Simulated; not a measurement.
**V_Cl (−1) in a 24-atom cell of SrClF (P4/nmm)**

How does the lattice of SrClF (P4/nmm) respond to V_Cl at charge −1, and which states lie at the filling edge? The model is a cell of 24 host atoms with 1 Cl taken out.

Method: plane-wave PAW DFT, PBEsol; relaxation and single points of a defect supercell at fixed charge in a uniform background.

This is a report of a sequence of runs, with most program output left out.

## (1) Set-up

The cell holds 23 atoms: 8 Sr, 7 Cl and 8 F. Its edges and angles: a = 9.010 Å, b = 9.010 Å, c = 9.010 Å, α = 126.1°, β = 126.1°, γ = 79.8°. It derives from SrClF (space group P4/nmm). Nearest the centre at fractional (0.822, 0.572, 0.750): Sr7 at 3.06 Å, Sr4 at 3.08 Å, Sr2 at 3.08 Å, Sr3 at 3.08 Å, Sr1 at 3.08 Å, F19 at 3.20 Å, F21 at 3.20 Å, F17 at 3.20 Å. The cell carries charge −1.

The host's dielectric constants go in as inputs: (3.01, 3.01, 2.95) for the electrons alone, (8.94, 8.94, 8.62) with the ions, from a response run on this crystal (DFPT, PBEsol) at that run's own cell.

The cell's shortest repeat is 8.2 Å.

## (2) Geometry, PBEsol

Each atom starts 0.05 Å or so off its site in a random direction: a symmetric start keeps its symmetry, and would miss off-centre moves and Jahn–Teller distortions. Forces are taken at the zone centre alone. The cell holds 1 electron more than the neutral one, with a uniform background that keeps it neutral on the whole.

Contents of qm1.relax/input.yaml:

```yaml
crystal:
  lattice:
    - [-4.08544465, 4.08544465, 6.91312049]
    - [4.08544465, -4.08544465, 6.91312049]
    - [4.08544465, 4.08544465, -6.91312049]
  atoms:
    - { symbol: Sr, position: [0.14934499, 0.39934499, 0.75] }
    - { symbol: Sr, position: [0.14934499, 0.89934499, 0.25] }
    - { symbol: Sr, position: [0.64934499, 0.39934499, 0.25] }
    - { symbol: Sr, position: [0.64934499, 0.89934499, 0.75] }
    - { symbol: Sr, position: [0.10065501, 0.35065501, 0.25] }
    - { symbol: Sr, position: [0.10065501, 0.85065501, 0.75] }
    - { symbol: Sr, position: [0.60065501, 0.35065501, 0.75] }
    - { symbol: Sr, position: [0.60065501, 0.85065501, 0.25] }
    - { symbol: Cl, position: [0.32180771, 0.07180771, 0.75] }
    - { symbol: Cl, position: [0.32180771, 0.57180771, 0.25] }
    - { symbol: Cl, position: [0.82180771, 0.07180771, 0.25] }
    - { symbol: Cl, position: [0.82180771, 0.57180771, 0.75] }
    - { symbol: Cl, position: [0.42819229, 0.17819229, 0.25] }
    - { symbol: Cl, position: [0.42819229, 0.67819229, 0.75] }
    - { symbol: Cl, position: [0.92819229, 0.17819229, 0.75] }
    - { symbol: Cl, position: [0.92819229, 0.67819229, 0.25] }
    - { symbol: F, position: [0.25, 0.25, 0.5] }
    - { symbol: F, position: [0.25, 0.75, 0.0] }
    - { symbol: F, position: [0.75, 0.25, 0.0] }
    - { symbol: F, position: [0.75, 0.75, 0.5] }
    - { symbol: F, position: [0.0, 0.0, 0.0] }
    - { symbol: F, position: [0.0, 0.5, 0.5] }
    - { symbol: F, position: [0.5, 0.0, 0.5] }
    - { symbol: F, position: [0.5, 0.5, 0.0] }
  supercell: [1, 1, 1]
  defects: [{ vacancy: 11 }]
total_charge: -1
basis:
  ecutwfc: 420
  xc_grid: 2
hamiltonian:
  xc: pbesol
  pseudopotentials: { kind: paw, paw: { folder: soft_1 }, xc_functional: pbe }
kpoints:
  mp_grid: { grid: [1, 1, 1] }
scf:
  occupations: { method: fixed }
  max_iter: 60
output:
  forces: true
  charged_corrections: { epsilon: [3.01, 3.01, 2.95], static_epsilon: [8.94, 8.94, 8.62] }
relax:
  f_tol: 0.01
  max_steps: 80
  random_displacement: { amplitude: 0.05, seed: 9440 }
checkpoint:
  write: "../qm1.relax.run"
  compress: false
  write_wavefunctions: true
  write_every: 100000
```

On the command line:

```
dft run input.yaml --threads 4 --pin off --max-ram 15073MiB --backend cpu --events-out ev --progress --plain --runs-dir out
```

It took 4.6 s on 4 threads of Arm Neoverse V2, shared host; peak memory 0.56 GiB; 16 s of CPU time.

Relaxation path:

```csv
step,energy less that of the first step (eV),largest force component (eV/Å)
1,0.0000,0.6053
2,-0.1207,0.4497
3,-0.2219,0.0282
4,-0.2226,0.0045
```

The atoms that moved most (Å, from the sites as typed, ahead of the random displacement, the mean shift of all atoms taken out):

```csv
atom,dx,dy,dz,length
Sr7,0.000,0.000,0.060,0.060
Sr6,0.000,0.000,-0.058,0.058
Sr3,0.024,0.024,-0.022,0.040
Sr2,-0.024,-0.023,-0.022,0.040
Sr1,0.023,-0.024,-0.022,0.040
Sr4,-0.023,0.023,-0.022,0.039
F16,0.000,-0.019,0.023,0.030
F22,-0.019,0.000,0.023,0.030
```

The relaxed structure:

```xyz
23
Lattice="-4.0854 4.0854 6.9131 4.0854 -4.0854 6.9131 4.0854 4.0854 -6.9131" Properties=species:S:1:pos:R:3 pbc="T T T"
Sr    4.1013    2.0164   -1.4128
Sr    4.0543   -2.0690    5.5001
Sr    0.0162    2.0634    5.5003
Sr    4.0544    2.0632    5.5004
Sr    2.0350   -0.0029    1.4138
Sr    6.1206   -0.0029    1.3339
Sr    2.0349    4.0824    1.4526
Sr    2.0351   -0.0029    8.3268
Cl    2.0345    4.0817   -2.4892
Cl    2.0354   -0.0026    4.4351
Cl   -2.0501    4.0835    4.4350
Cl   -0.0281    2.0192    2.4634
Cl    4.0985    2.0197    2.4636
Cl   -0.0272    6.1460    2.4630
Cl    0.0121    2.0602    9.3758
F     2.0351    2.0209    0.0236
F     2.0350   -2.0295    6.9164
F    -2.0503    2.0589    6.9357
F     2.0352    2.0237    6.9164
F     0.0086   -0.0026    0.0031
F     4.0616   -0.0027    0.0033
F    -0.0268    4.0825    0.0233
F     0.0115   -0.0028    6.9359
```

The largest force component ends at 0.0045 eV/Å, within the tolerance of 0.01 eV/Å. The energy fell by 0.22 eV, counted from the randomly displaced start.

Neighbours of the ideal centre at the end:

```csv
atom,distance (Å)
Sr7,2.997
Sr2,3.036
Sr4,3.040
Sr1,3.046
Sr3,3.050
F20,3.208
F17,3.211
F19,3.215
F21,3.218
```

## (3) Levels and charges at this geometry

Defect states can disperse in a cell of this size, so the energy is taken again at a 2×2×2 shifted mesh, on the relaxed structure. This run also reports how far each state near the gap is spread.

The sampling is now a 2×2×2 shifted mesh.

Contents of qm1.point/input.yaml:

```yaml
crystal:
  checkpoint: "../qm1.relax.run"
  host: checkpoint
total_charge: -1
basis:
  ecutwfc: 420
  xc_grid: 2
hamiltonian:
  xc: pbesol
  pseudopotentials: { kind: paw, paw: { folder: soft_1 }, xc_functional: pbe }
kpoints:
  mp_grid: { grid: [2, 2, 2], shift: [0.5, 0.5, 0.5] }
scf:
  occupations: { method: fermi_dirac, width: 0.01 }
  max_iter: 60
output:
  forces: true
  eigenvalues: true
  charged_corrections:
    epsilon: [3.01, 3.01, 2.95]
    static_epsilon: [8.94, 8.94, 8.62]
    defect_position: [0.821808, 0.571808, 0.75]
  eigenstates: { localisation: true }
  populations: true
  band_densities: [{ bands: [v1, v1] }, { bands: [c1, c1] }]
  write_density: true
  write_potential: true
  volumetric_format: npy
  elf: true
checkpoint:
  read: "../qm1.relax.run"
  write: "../qm1.point.run"
  compress: false
  write_wavefunctions: false
  write_every: 100000
```

Run time: 13 s. Hardware: 4 threads; peak memory 1.3 GiB.

Under PBEsol at a 2×2×2 shifted mesh the largest force component on this structure is 0.18 eV/Å, so it isn't at rest in these settings.

States next to the filling edge at the first k-point, on the run's own zero (eigenstates.tsv). The participation number counts the atoms that a state is spread over, of 23; bands count from 0.

```csv
spin,band,energy (eV),occupation,participation,largest share on,share
both,87,3.917,2.00,6.5,Cl10,0.23
both,88,3.963,2.00,6.4,Cl11,0.23
both,89,4.000,2.00,6.6,Cl9,0.25
both,90,4.000,2.00,6.6,Cl9,0.25
both,91,4.033,2.00,6.0,Cl9,0.34
both,92,9.703,2.00,11.7,Sr7,0.14
both,93,11.245,0.00,12.8,Sr1,0.13
both,94,11.245,0.00,12.8,Sr2,0.13
both,95,11.556,0.00,13.0,Sr7,0.16
both,96,11.832,0.00,16.6,Sr7,0.11
both,97,11.867,0.00,16.7,Sr5,0.12
```

Under PBEsol at the first k-point of a 2×2×2 shifted mesh, the highest filled state is spread over 12 of 23 atoms, and the lowest empty one, 1.54 eV above it, is spread over 13 of 23 atoms.

Valence electrons by atom (Löwdin), nearest atoms first, with the excess over far atoms of the same element, which can also hold differences between inequivalent host sites (the log counts sites from 0):

```csv
atom,distance from the centre (Å),electrons,excess
Sr7,3.00,8.493,0.154
Sr2,3.04,8.466,0.127
Sr4,3.04,8.466,0.126
Sr1,3.05,8.466,0.127
Sr3,3.05,8.466,0.127
F20,3.21,7.779,-0.003
F17,3.21,7.779,-0.003
F19,3.22,7.779,-0.003
```

Smooth density of the highest filled band in the ab plane at fractional z = 0.750, through the centre, with atoms of Sr and Cl within 0.45 Å of it.

Values in Å⁻³, 13 rows by 16 columns, each cell a mean:
```
0.003 0.002 0.002 0.001 0.001 0.000 0.000 0.000 0.002 0.017 0.017 0.003 0.001 0.000 0.001 0.002
0.003 0.003 0.005 0.002 0.001 0.000 0.000 0.000 0.001 0.008 0.010 0.010 0.002 0.001 0.001 0.001
0.004 0.002 0.004 0.002 0.003 0.002 0.001 0.002 0.001 0.002 0.007 0.017 0.019 0.015 0.010 0.007
0.010 0.003 0.001 0.002 0.004 0.008 0.004 0.009 0.002 0.006 0.023 0.043 0.048 0.040 0.030 0.020
0.016 0.004 0.001 0.001 0.002 0.003 0.003 0.011 0.003 0.008 0.027 0.046 0.055 0.055 0.047 0.034
0.025 0.005 0.000 0.000 0.000 0.000 0.001 0.003 0.001 0.009 0.028 0.045 0.054 0.057 0.056 0.046
0.032 0.005 0.008 0.002 0.000 0.000 0.000 0.000 0.001 0.004 0.024 0.043 0.049 0.050 0.052 0.050
0.018 0.005 0.010 0.012 0.007 0.002 0.000 0.000 0.003 0.008 0.008 0.025 0.033 0.033 0.032 0.031
0.003 0.007 0.006 0.021 0.014 0.003 0.001 0.004 0.016 0.014 0.008 0.004 0.008 0.010 0.009 0.007
0.001 0.001 0.001 0.002 0.003 0.002 0.001 0.004 0.014 0.014 0.002 0.002 0.000 0.002 0.005 0.005
0.003 0.000 0.000 0.000 0.001 0.001 0.001 0.001 0.003 0.003 0.001 0.000 0.001 0.004 0.008 0.007
0.003 0.000 0.000 0.001 0.002 0.002 0.001 0.001 0.002 0.002 0.001 0.000 0.000 0.000 0.003 0.008
0.004 0.002 0.001 0.001 0.001 0.001 0.001 0.001 0.004 0.012 0.009 0.001 0.000 0.001 0.002 0.005
```
Columns run along a (9.0 Å), rows up along b (9.0 Å). Atoms in or near the plane, at fractional coordinates: Sr at (0.14, 0.40), Sr at (0.65, 0.89), Sr at (0.10, 0.85), Sr at (0.60, 0.35), Cl at (0.32, 0.07), Cl at (0.43, 0.68), Cl at (0.93, 0.17).

Smooth density of the lowest empty band in the ab plane at fractional z = 0.750, through the centre, with atoms of Sr and Cl within 0.45 Å of it.

Ten steps, logarithmic in the rise over the least value, from '0' (0.01 × 1e-2 Å⁻³) to '9' (1.42 × 1e-2 Å⁻³), each cell a mean:
```
5432123222211379953322345
4366412210123457668631234
4578733320124688799620012
4457634431123577666410002
2235445553133235777643211
1234456665464157899865311
1122356676676258999875311
2101245566787358999875312
3200133334898357888753234
5300122203786257776532456
7513322111442367765214677
8647742221221467652036788
9769843432222367631357899
9768667643345546424677899
8667699753347860266777889
6478689754346763467766777
3267656653334458745554444
3245423443332258742224665
5333311223332345542247887
5321112322233333332258876
4100014421223333322235666
6431113541223445432101367
6543222354323567653211356
6543333334322579863222456
```
Columns run along a (9.0 Å), rows up along b (9.0 Å). Atoms in or near the plane, at fractional coordinates: Sr at (0.14, 0.40), Sr at (0.65, 0.89), Sr at (0.10, 0.85), Sr at (0.60, 0.35), Cl at (0.32, 0.07), Cl at (0.43, 0.68), Cl at (0.93, 0.17).

Valence density in the ab plane at fractional z = 0.750, through the centre, with atoms of Sr and Cl within 0.45 Å of it. It is the smooth field of the valence electrons, not physical close to the nuclei.

Values in e/Å³, 13 rows by 16 columns, each cell a mean:
```
0.5 1.0 0.5 0.2 0.3 0.5 0.3 0.1 0.3 1.6 2.1 1.4 0.2 0.0 0.1 0.1
1.7 2.3 2.0 0.5 0.1 0.1 0.1 0.1 0.3 1.8 2.2 2.2 0.5 0.1 0.1 0.2
1.1 2.1 2.0 0.6 0.1 0.3 0.6 0.4 0.2 0.4 1.0 0.8 0.2 0.1 0.0 0.1
0.1 0.4 0.4 0.1 0.2 0.9 1.4 1.4 0.7 0.1 0.1 0.1 0.1 0.0 0.0 0.0
0.0 0.1 0.1 0.0 0.1 0.7 1.4 1.5 0.9 0.1 0.0 0.1 0.1 0.1 0.1 0.0
0.1 0.1 0.1 0.1 0.0 0.1 0.5 0.6 0.3 0.1 0.0 0.0 0.1 0.1 0.1 0.1
0.2 1.0 1.3 0.6 0.1 0.0 0.1 0.1 0.2 0.3 0.2 0.1 0.1 0.1 0.1 0.1
0.4 2.1 2.2 2.0 0.4 0.1 0.1 0.1 1.1 2.1 1.7 0.4 0.1 0.0 0.0 0.1
0.2 1.1 2.0 1.5 0.3 0.1 0.1 0.1 1.3 2.3 2.4 0.9 0.1 0.1 0.1 0.1
0.4 0.2 0.2 0.2 0.1 0.1 0.0 0.0 0.3 1.0 1.0 0.4 0.1 0.5 1.1 1.0
1.0 0.2 0.1 0.2 0.6 0.6 0.2 0.1 0.0 0.1 0.1 0.1 0.1 0.9 1.4 1.3
0.7 0.1 0.1 0.6 1.5 1.3 1.0 0.2 0.0 0.1 0.1 0.0 0.1 0.3 1.1 1.3
0.2 0.1 0.1 0.4 1.3 1.4 1.2 0.3 0.1 0.2 0.3 0.1 0.0 0.1 0.2 0.3
```
Columns run along a (9.0 Å), rows up along b (9.0 Å). Atoms in or near the plane, at fractional coordinates: Sr at (0.14, 0.40), Sr at (0.65, 0.89), Sr at (0.10, 0.85), Sr at (0.60, 0.35), Cl at (0.32, 0.07), Cl at (0.43, 0.68), Cl at (0.93, 0.17).

## (4) Single point on the relaxed structure

The energy is taken again at a 2×2×2 shifted mesh, on the same structure.

Contents of qm1.s4/input.yaml:

```yaml
crystal:
  checkpoint: "../qm1.relax.run"
  host: checkpoint
total_charge: -1
basis:
  ecutwfc: 420
  xc_grid: 2
hamiltonian:
  xc: pbesol
  pseudopotentials: { kind: paw, paw: { folder: soft_1 }, xc_functional: pbe }
kpoints:
  mp_grid: { grid: [2, 2, 2], shift: [0.5, 0.5, 0.5] }
scf:
  occupations: { method: fermi_dirac, width: 0.01 }
  max_iter: 60
  eigensolver: { kind: davidson }
output:
  forces: true
  eigenvalues: true
  charged_corrections:
    epsilon: [3.01, 3.01, 2.95]
    static_epsilon: [8.94, 8.94, 8.62]
    defect_position: [0.821808, 0.571808, 0.75]
checkpoint:
  write: "../qm1.s4.run"
  compress: false
  write_wavefunctions: false
  write_every: 100000
```

Run time: 15 s. Hardware: 4 threads; peak memory 1.3 GiB; 58 s of CPU time.

Under PBEsol at a 2×2×2 shifted mesh the largest force component on this structure is 0.18 eV/Å, so it isn't at rest in these settings. Filled and empty levels lie 0.54 eV apart.

## (5) Single point

qm1.s5/input.yaml, as its differences from qm1.s4/input.yaml of step 4:

```diff
@@ -15,3 +15,3 @@
   max_iter: 60
-  eigensolver: { kind: davidson }
+  mixing: { algorithm: broyden }
 output:
@@ -24,3 +24,3 @@
 checkpoint:
-  write: "../qm1.s4.run"
+  write: "../qm1.s5.run"
   compress: false
```

Wall time 11 s (4 threads); peak memory 1.2 GiB.

Under PBEsol at a 2×2×2 shifted mesh the largest force component on this structure is 0.18 eV/Å, so it isn't at rest in these settings. Filled and empty levels lie 0.54 eV apart.

## (6) A series in threads

qm1.s0/input.yaml, as its differences from qm1.s5/input.yaml of step 5:

```diff
@@ -15,3 +15,2 @@
   max_iter: 60
-  mixing: { algorithm: broyden }
 output:
@@ -24,3 +23,3 @@
 checkpoint:
-  write: "../qm1.s5.run"
+  write: "../qm1.s0.run"
   compress: false
```

Single points on the same structure, on Arm Neoverse V2, shared host:

```csv
setting,threads,energy less the last (eV),largest force (eV/Å),SCF cycles,time,peak memory (GiB)
1,1,0.0000,0.183,10,41 s,0.72
2,2,0.0000,0.183,10,21 s,0.90
4,4,0.0000,0.183,10,11 s,1.2
8,4,0.0000,0.183,10,11 s,1.2
```

From the caveats of place-levels on the PBEsol run of this state at a 2×2×2 shifted mesh, each cut to its opening words:

- charge −1: its alignment with the host at atomic sites is doubtful: the cell is too small to show whether the defect's potential has decayed: take a larger one

## (7) Results

```
charge                                                                 : −1
total moment                                                           : none, the run has no spin polarisation
energy gained in the first finished relaxation of this state as set up : 0.22 eV, from the randomly displaced start
largest displacement from the ideal sites                              : 0.06 Å
atoms nearest to the centre                                            : Sr 3.00, Sr 3.04, Sr 3.04, Sr 3.05, Sr 3.05, F 3.21, F 3.21, F 3.22, F 3.22 Å
correction by place-levels, image charge and alignment (PBEsol)        : 0.75 eV
highest filled state at the first k-point                              : spread over 12 of 23 atoms
lowest empty state at the first k-point                                : 1.54 eV above it, spread over 13 of 23 atoms
```

In words: At charge −1 the cell relaxes by 0.22 eV from its start (a figure that depends in part on that start) in its first finished relaxation; after the last one (PBEsol) atoms stand up to 0.06 Å from the ideal sites; at the first k-point the highest filled state is spread over 12 of 23 atoms and the lowest empty one lies 1.54 eV above it. place-levels (PBEsol) holds charge −1 at 0 μB, and puts (0/−1) at 5.63 eV above the valence top, with a gap of 5.71 eV. The energy fell by 0.223 eV from the randomly displaced start; against the sites as typed, Sr7 ends farthest off, by 0.06 Å, once the mean shift is taken out. Under PBEsol at a 2×2×2 shifted mesh the largest force component on this structure is 0.18 eV/Å, so it isn't at rest in these settings. Against a neutral run at the same places, place-levels reads the difference in charge as narrow (0.95 Å where it is widest against the cell, wide from 1.22 Å); the carrier so read can be that of either run. What this leaves open: the images are only 8.2 Å apart; PBEsol makes the gap too small and tends to spread out bound carriers; force components of up to 0.18 eV/Å remain in a run at the final settings.

[Logs are printed without paths, hosts, clocks, repeated set-up lines and the standing remarks that a program may print on its own settings, such as how far it seeks lower states.]

[Hosts, paths, dates, database ids (printed as entryN), source tags and the programs' standing remarks are cut or masked in the printed files.]

[A defect's name tells the site on which it was built; relaxed atoms can leave that site.]

[For some hosts the program warned that the k-mesh of the response run may be too coarse for force constants and the static dielectric constant; such warnings are not shown here.]
